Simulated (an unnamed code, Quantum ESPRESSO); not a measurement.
## AlN (Fm-3m): faulty phonon inputs

Wanted: the program's answer to mistakes in the inputs for AlN (Fm-3m).

Method: DFT LDA, scalar-relativistic, plane waves, PseudoDojo norm-conserving pseudopotentials, in Quantum ESPRESSO 7.5.

### 1. Starting point

Symmetry: Fm-3m, No. 225, cubic system. The conventional cell has a = 4.004 Å, b = 4.004 Å, c = 4.004 Å, α = 90.00°, β = 90.00°, γ = 90.00°. Al has 6 N at 2.00 Å nearest. Nearest to N lie 6 Al at 2.00 Å. Farther neighbours and most contacts between anions are not listed.

Coordinates:

```cif
data_structure
_symmetry_space_group_name_H-M 'Fm-3m'
_symmetry_Int_Tables_number 225
_cell_length_a 4.0035
_cell_length_b 4.0035
_cell_length_c 4.0035
_cell_angle_alpha 90.000
_cell_angle_beta 90.000
_cell_angle_gamma 90.000
_cell_volume 64.17
loop_
_atom_site_label
_atom_site_type_symbol
_atom_site_symmetry_multiplicity
_atom_site_Wyckoff_symbol
_atom_site_fract_x
_atom_site_fract_y
_atom_site_fract_z
_atom_site_occupancy
Al1 Al 4 b 0.00000 0.50000 0.00000 1
N1 N 4 a 0.00000 0.00000 0.00000 1
```

### 2. Ground state

The response is built on this ground state, so it is converged far tighter than an energy would need. With a gap, occupations are fixed, which also allows the response to an electric field.

scf.in

```
&CONTROL
  calculation = 'scf'
  prefix      = 'x'
  outdir      = './tmp'
  pseudo_dir  = './pseudo'
  tprnfor     = .true.
  tstress     = .true.
/
&SYSTEM
  ibrav       = 2
  celldm(1)   = 7.56554135
  nat         = 2
  ntyp        = 2
  ecutwfc     = 84.0
  occupations = 'fixed'
  nbnd        = 6
/
&ELECTRONS
  conv_thr         = 1.0d-12
  mixing_beta      = 0.7
  electron_maxstep = 100
/
ATOMIC_SPECIES
 Al     26.9815  Al.upf
 N      14.0070  N.upf
ATOMIC_POSITIONS crystal
 Al     0.500000000   0.500000000   0.500000000
 N      0.000000000   0.000000000   0.000000000
K_POINTS automatic
 8 8 8 0 0 0
```

Launch:

```
> OMP_NUM_THREADS=1 mpirun -n 2 pw.x -nk 2 -in scf.in > scf.out
```

The log of the run:

```text
[banners, grids, parts of the stress and lines that vanish by symmetry left out]
Program PWSCF v.7.5
     bravais-lattice index     =            2
     lattice parameter (alat)  =       7.5655  a.u.
[...]
kinetic-energy cutoff     =      84.0000  Ry
     charge density cutoff     =     336.0000  Ry
     scf convergence threshold =      1.0E-12
[...]
Exchange-correlation= SLA  PW   NOGX NOGC
                           (   1   4   0   0   0   0   0)
[...]
48 Sym. Ops., with inversion, found
[...]
number of k points=    29
[...]
End of self-consistent calculation
[...]
highest occupied, lowest unoccupied level (ev):    11.3241   16.0925
!    total energy              =     -25.67323952 Ry
[...]
convergence has been achieved in  19 iterations
[...]
atom    1 type  1   force =    -0.00000000    0.00000000   -0.00000000
     atom    2 type  2   force =     0.00000000    0.00000000    0.00000000
     Total force =     0.000000     Total SCF correction =     0.000000
[...]
total   stress  (Ry/bohr**3)                   (kbar)     P=       -0.07
[...]
XML data file, charge density, pseudopotentials, collected wavefunctions

   JOB DONE.
```

It took 7.1 s on 2 MPI ranks of Arm Neoverse N1, shared host; 12 s of CPU time.

Numbers from this step:

* volume per atom: 8.021 Å³
* pressure: -0.007000 GPa
* gap on the k-mesh: 4.768 eV

The cell stands at -0.0070 GPa, close enough for phonons.

### 3. Zone-centre response

At q = 0 one unit cell holds all displacements; symmetry groups them into irreducible representations that are solved one by one. The response to a field gives ε∞ and the Born charges, which polar modes need.

ph.in

```
phonons
&INPUTPH
  prefix = 'x'
  outdir = './tmp'
  fildyn = 'g.dyn'
  tr2_ph = 1.0d-18
  epsil  = .true.
/
0.000000000 0.000000000 0.000000000
```

Launch:

```
> OMP_NUM_THREADS=1 mpirun -n 2 ph.x -nk 2 -in ph.in > ph.out
```

The log of the run:

```text
[banners, grids, parts of the stress and lines that vanish by symmetry left out]
[banner, memory and clock lines left out]
Program PHONON v.7.5

     ./tmp/x.save/

     IMPORTANT: XC functional enforced from input :
     Exchange-correlation= PW
                           (   1   4   0   0   0   0   0)
     Any further DFT definition will be discarded
     Please, verify this is what you really want

     G-vector sticks info

     Reading collected, re-writing distributed wavefunctions in ./tmp/

     Number and degeneracy of irreps per q-point
       N         xq(1)         xq(2)         xq(3)   N irreps
       1   0.000000000   0.000000000   0.000000000       2
        3   3

     Calculation of q =    0.0000000   0.0000000   0.0000000

     phonons

     bravais-lattice index     =            2
     lattice parameter (alat)  =       7.5655  a.u.
     unit-cell volume          =     108.2580 (a.u.)^3
     number of atoms/cell      =            2
     number of atomic types    =            2
     kinetic-energy cut-off    =      84.0000  Ry
     charge density cut-off    =     336.0000  Ry
     convergence threshold     =      1.0E-18
     beta                      =       0.7000
     number of iterations used =            4
     Exchange-correlation= PW
                           (   1   4   0   0   0   0   0)

     celldm(1)=    7.56554  celldm(2)=    0.00000  celldm(3)=    0.00000
     celldm(4)=    0.00000  celldm(5)=    0.00000  celldm(6)=    0.00000

     crystal axes: (cart. coord. in units of alat)
               a(1) = ( -0.5000  0.0000  0.5000 )
               a(2) = (  0.0000  0.5000  0.5000 )
               a(3) = ( -0.5000  0.5000  0.0000 )

     reciprocal axes: (cart. coord. in units 2 pi/alat)
               b(1) = ( -1.0000 -1.0000  1.0000 )
               b(2) = (  1.0000  1.0000  1.0000 )
               b(3) = ( -1.0000  1.0000 -1.0000 )

     Atoms inside the unit cell:

     Cartesian axes

     site n.  atom      mass           positions (alat units)
        1  Al     26.9815   tau(    1) = (   -0.50000    0.50000    0.50000  )
        2  N      14.0070   tau(    2) = (    0.00000    0.00000    0.00000  )

     Computing dynamical matrix for
                    q = (   0.0000000   0.0000000   0.0000000 )

     49 Sym.Ops. (with q -> -q+G )

     G cutoff =  487.1465  (  11191 G-vectors)     FFT grid: ( 32, 32, 32)
     number of k points=    29
                       cart. coord. in units 2pi/alat
        k(    1) = (   0.0000000   0.0000000   0.0000000), wk =   0.0039062
        k(    2) = (  -0.1250000   0.1250000  -0.1250000), wk =   0.0312500
        k(    3) = (  -0.2500000   0.2500000  -0.2500000), wk =   0.0312500
        [... further k-points left out ...]

     PseudoPot. # 1 for Al read from file:
     ./pseudo/Al.upf
     Pseudo is Norm-conserving + core correction, Zval =  3.0
     Using radial grid of 1854 points,  6 beta functions with:
                l(1) =   0
                l(2) =   0
                l(3) =   1
                l(4) =   1
                l(5) =   2
                l(6) =   2

     PseudoPot. # 2 for N  read from file:
     ./pseudo/N.upf
     Pseudo is Norm-conserving + core correction, Zval =  5.0
     Using radial grid of 1058 points,  4 beta functions with:
                l(1) =   0
                l(2) =   0
                l(3) =   1
                l(4) =   1

     Mode symmetry, O_h (m-3m)  point group:

     Electric field:
     Dielectric constant
     Born effective charges as d Force / d E

     Atomic displacements:
     There are    2 irreducible representations

     Representation     1      3 modes -  To be done

     Representation     2      3 modes -  To be done

     Alpha used in Ewald sum =   2.8000

     Electric Fields Calculation

      thresh= 1.000E-02 alpha_mix =  0.700 |ddv_scf|^2 =  3.177E-08

      thresh= 1.782E-05 alpha_mix =  0.700 |ddv_scf|^2 =  2.288E-10

      thresh= 1.513E-06 alpha_mix =  0.700 |ddv_scf|^2 =  1.540E-11

      thresh= 3.924E-07 alpha_mix =  0.700 |ddv_scf|^2 =  1.754E-13

      thresh= 4.188E-08 alpha_mix =  0.700 |ddv_scf|^2 =  1.031E-15

      thresh= 3.211E-09 alpha_mix =  0.700 |ddv_scf|^2 =  3.648E-19

     End of electric fields calculation

          Dielectric constant in cartesian axis

          (       4.985966811      -0.000000000      -0.000000000 )
          (       0.000000000       4.985966811       0.000000000 )
          (      -0.000000000       0.000000000       4.985966811 )

          Effective charges (d Force / dE) in cartesian axis without acoustic sum rule applied (asr)

           atom    1  Al    Mean Z*:        2.92602
      Ex  (        2.92602       -0.00000       -0.00000 )
      Ey  (       -0.00000        2.92602        0.00000 )
      Ez  (       -0.00000        0.00000        2.92602 )
           atom    2  N     Mean Z*:       -2.93604
      Ex  (       -2.93604       -0.00000       -0.00000 )
      Ey  (       -0.00000       -2.93604        0.00000 )
      Ez  (       -0.00000        0.00000       -2.93604 )

          Effective charges Sum: Mean:       -0.01002
             -0.01002       -0.00000       -0.00000
             -0.00000       -0.01002        0.00000
             -0.00000        0.00000       -0.01002

          Effective charges (d Force / dE) in cartesian axis with asr applied:
           atom    1  Al    Mean Z*:        2.93103
      E*x (        2.93103        0.00000        0.00000 )
      E*y (        0.00000        2.93103       -0.00000 )
      E*z (        0.00000       -0.00000        2.93103 )
           atom    2  N     Mean Z*:       -2.93103
      E*x (       -2.93103       -0.00000       -0.00000 )
      E*y (       -0.00000       -2.93103        0.00000 )
      E*z (       -0.00000        0.00000       -2.93103 )

     Representation #   1 modes #   1   2   3

     Self-consistent Calculation

      thresh= 1.000E-02 alpha_mix =  0.700 |ddv_scf|^2 =  8.175E-07

      thresh= 9.042E-05 alpha_mix =  0.700 |ddv_scf|^2 =  5.896E-09

      thresh= 7.678E-06 alpha_mix =  0.700 |ddv_scf|^2 =  1.508E-10

      thresh= 1.228E-06 alpha_mix =  0.700 |ddv_scf|^2 =  7.499E-13

      thresh= 8.660E-08 alpha_mix =  0.700 |ddv_scf|^2 =  6.516E-15

      thresh= 8.072E-09 alpha_mix =  0.700 |ddv_scf|^2 =  8.621E-18

      thresh= 2.936E-10 alpha_mix =  0.700 |ddv_scf|^2 =  1.399E-19

     End of self-consistent calculation

     Convergence has been achieved

     Representation #   2 modes #   4   5   6

     Self-consistent Calculation

      thresh= 1.000E-02 alpha_mix =  0.700 |ddv_scf|^2 =  7.276E-09

      thresh= 8.530E-06 alpha_mix =  0.700 |ddv_scf|^2 =  3.879E-10

      thresh= 1.969E-06 alpha_mix =  0.700 |ddv_scf|^2 =  8.893E-12

      thresh= 2.982E-07 alpha_mix =  0.700 |ddv_scf|^2 =  1.124E-13

      thresh= 3.352E-08 alpha_mix =  0.700 |ddv_scf|^2 =  1.713E-16

      thresh= 1.309E-09 alpha_mix =  0.700 |ddv_scf|^2 =  5.480E-18

      thresh= 2.341E-10 alpha_mix =  0.700 |ddv_scf|^2 =  1.909E-20

     End of self-consistent calculation

     Convergence has been achieved

     Number of q in the star =    1
     List of q in the star:
          1   0.000000000   0.000000000   0.000000000

          Dielectric constant in cartesian axis

          (       4.985966811      -0.000000000      -0.000000000 )
          (       0.000000000       4.985966811       0.000000000 )
          (      -0.000000000       0.000000000       4.985966811 )

          Effective charges (d Force / dE) in cartesian axis without acoustic sum rule applied (asr)

           atom    1  Al    Mean Z*:        2.92602
      Ex  (        2.92602       -0.00000       -0.00000 )
      Ey  (       -0.00000        2.92602        0.00000 )
      Ez  (       -0.00000        0.00000        2.92602 )
           atom    2  N     Mean Z*:       -2.93604
      Ex  (       -2.93604       -0.00000       -0.00000 )
      Ey  (       -0.00000       -2.93604        0.00000 )
      Ez  (       -0.00000        0.00000       -2.93604 )

          Effective charges Sum: Mean:       -0.01002
             -0.01002       -0.00000       -0.00000
             -0.00000       -0.01002        0.00000
             -0.00000        0.00000       -0.01002

          Effective charges (d Force / dE) in cartesian axis with asr applied:
           atom    1  Al    Mean Z*:        2.93103
      E*x (        2.93103        0.00000        0.00000 )
      E*y (        0.00000        2.93103       -0.00000 )
      E*z (        0.00000       -0.00000        2.93103 )
           atom    2  N     Mean Z*:       -2.93103
      E*x (       -2.93103       -0.00000       -0.00000 )
      E*y (       -0.00000       -2.93103        0.00000 )
      E*z (       -0.00000        0.00000       -2.93103 )

     Diagonalizing the dynamical matrix

     q = (    0.000000000   0.000000000   0.000000000 )

 **************************************************************************
     freq (    1) =      -0.040697 [THz] =      -1.357503 [cm-1]
     freq (    2) =      -0.040697 [THz] =      -1.357503 [cm-1]
     freq (    3) =      -0.040697 [THz] =      -1.357503 [cm-1]
     freq (    4) =      14.497929 [THz] =     483.598874 [cm-1]
     freq (    5) =      14.497929 [THz] =     483.598874 [cm-1]
     freq (    6) =      14.497929 [THz] =     483.598874 [cm-1]
 **************************************************************************

     Mode symmetry, O_h (m-3m)  point group:

     freq (   1-   3) =         -1.4  [cm-1]   --> T_1u G_15  G_4- I
     freq (   4-   6) =        483.6  [cm-1]   --> T_1u G_15  G_4- I
```

Elapsed: 45 s, on 2 MPI ranks.

Read from the output:

| Quantity | Value |
| --- | --- |
| miss of the charge sum rule | 0.01002 e |
| largest acoustic frequency at the zone centre before the sum rule | -1.36 cm⁻¹ |
| highest optical zone-centre mode (no LO-TO term) | 483.6 cm⁻¹ |
| lowest optical zone-centre mode | 483.6 cm⁻¹ |
| mean high-frequency dielectric constant | 4.986 |
| largest Born charge in size (third of the trace) | 2.936 e |

Born charge (rows field, columns displacement), before the sum rule (e), principal values of the symmetric part by kind of site:

```
atom  atoms with these values    low  middle   high   mean
 Al1                        1   2.93    2.93   2.93   2.93
  N2                        1  -2.94   -2.94  -2.94  -2.94
```

In full for Al1:

```
2.93 0.00 0.00
0.00 2.93 0.00
0.00 0.00 2.93
```

High-frequency dielectric tensor:

```
4.99 0.00 0.00
0.00 4.99 0.00
0.00 0.00 4.99
```

The acoustic modes at Γ come out as far as 1.4 cm⁻¹ from zero, where they should vanish, a small numerical error; the Born charges miss their sum rule by 0.010 e, which is good.

### 4. Self-consistent run for the response: the stress asked of a hybrid functional under k-point pools

scf.in, as its differences from that of step 2:

```diff
@@ -14,2 +14,3 @@
   ecutwfc     = 84.0
+  input_dft   = 'pbe0'
   occupations = 'fixed'
@@ -18,5 +19,5 @@
 &ELECTRONS
-  conv_thr         = 1.0d-12
+  conv_thr         = 1.0d-10
   mixing_beta      = 0.7
-  electron_maxstep = 100
+  electron_maxstep = 60
 /
@@ -29,2 +30,2 @@
 K_POINTS automatic
- 8 8 8 0 0 0
+ 2 2 2 0 0 0
```

Launch:

```
> OMP_NUM_THREADS=1 mpirun -n 2 pw.x -nk 2 -in scf.in > scf.out
```

The log of the run:

```text
[banner, memory and clock lines left out]
Program PWSCF v.7.5

     IMPORTANT: XC functional enforced from input :
     Exchange-correlation= PBE0
                           (   6   4   8   4   0   0   0)
     EXX-fraction              =        0.25
     Any further DFT definition will be discarded
     Please, verify this is what you really want

     Message from routine setup :
     BEWARE: nonlinear core correction is not consistent with hybrid XC

 %%%%%%%%%%%%%%%%%%%%%%%%%%%%%%%%%%%%%%%%%%%%%%%%%%%%%%%%%%%%%%%%%%%%%%%%%%%%%%
     Error in routine setup (1):
     stress for hybrid functionals not available with pools
 %%%%%%%%%%%%%%%%%%%%%%%%%%%%%%%%%%%%%%%%%%%%%%%%%%%%%%%%%%%%%%%%%%%%%%%%%%%%%%

     stopping ...
[abort message of the MPI launcher left out]
[abort message of the MPI launcher left out]
```

Wall time 0.65 s (2 MPI ranks).

The program refused the input: “Error in routine setup (1): stress for hybrid functionals not available with pools”.

The fault: the stress asked of a hybrid functional under k-point pools.

Without stress or pools pw.x would run, but ph.x has no response for exact exchange either; displaced cells are the way.

### 5. Linear response at Γ: a prefix that no ground state has

A fault is put into the input on purpose.

It starts from a fresh copy of the ground state of step 2.

ph.in

```
phonons
&INPUTPH
  prefix = 'y'
  outdir = './tmp'
  fildyn = 'b.dyn'
  tr2_ph = 1.0d-18
  epsil  = .true.
/
0.000000000 0.000000000 0.000000000
```

Launch:

```
> OMP_NUM_THREADS=1 mpirun -n 2 ph.x -nk 2 -in ph.in > ph.out
```

The log of the run:

```text
[banner, memory and clock lines left out]
Program PHONON v.7.5

     ./tmp/y.save/
     Message from routine qexsd_readschema :
     xml data file ./tmp/y.save/data-file-schema.xml not found

 %%%%%%%%%%%%%%%%%%%%%%%%%%%%%%%%%%%%%%%%%%%%%%%%%%%%%%%%%%%%%%%%%%%%%%%%%%%%%%
     Error in routine read_xml_file (1):
     fatal error reading xml file
 %%%%%%%%%%%%%%%%%%%%%%%%%%%%%%%%%%%%%%%%%%%%%%%%%%%%%%%%%%%%%%%%%%%%%%%%%%%%%%

     stopping ...
[abort message of the MPI launcher left out]
[abort message of the MPI launcher left out]
```

The job ended after 0.57 s (2 MPI ranks).

The program refused the input: “Error in routine read_xml_file (1): fatal error reading xml file”.

The fault: a prefix that no ground state has.

prefix and outdir have to be those of the pw.x run.

### 6. What came out

| Item | Value |
| --- | --- |
| The stress asked of a hybrid functional under k-point pools (pw.x) | refused: Error in routine setup (1): stress for hybrid functionals not available with pools |
| A prefix that no ground state has (ph.x) | refused: Error in routine read_xml_file (1): fatal error reading xml file |

**Reading.** An error message ends the chain for the stress asked of a hybrid functional under k-point pools and a prefix that no ground state has.

[Host names and launcher messages were left out of these logs when they were recorded.]

[Logs are printed without paths, hosts, clocks, repeated set-up lines and the standing remarks that a program may print on its own settings, such as how far it seeks lower states.]

[Hosts, paths, dates, database ids (printed as entryN), source tags and the programs' standing remarks are cut or masked in the printed files.]
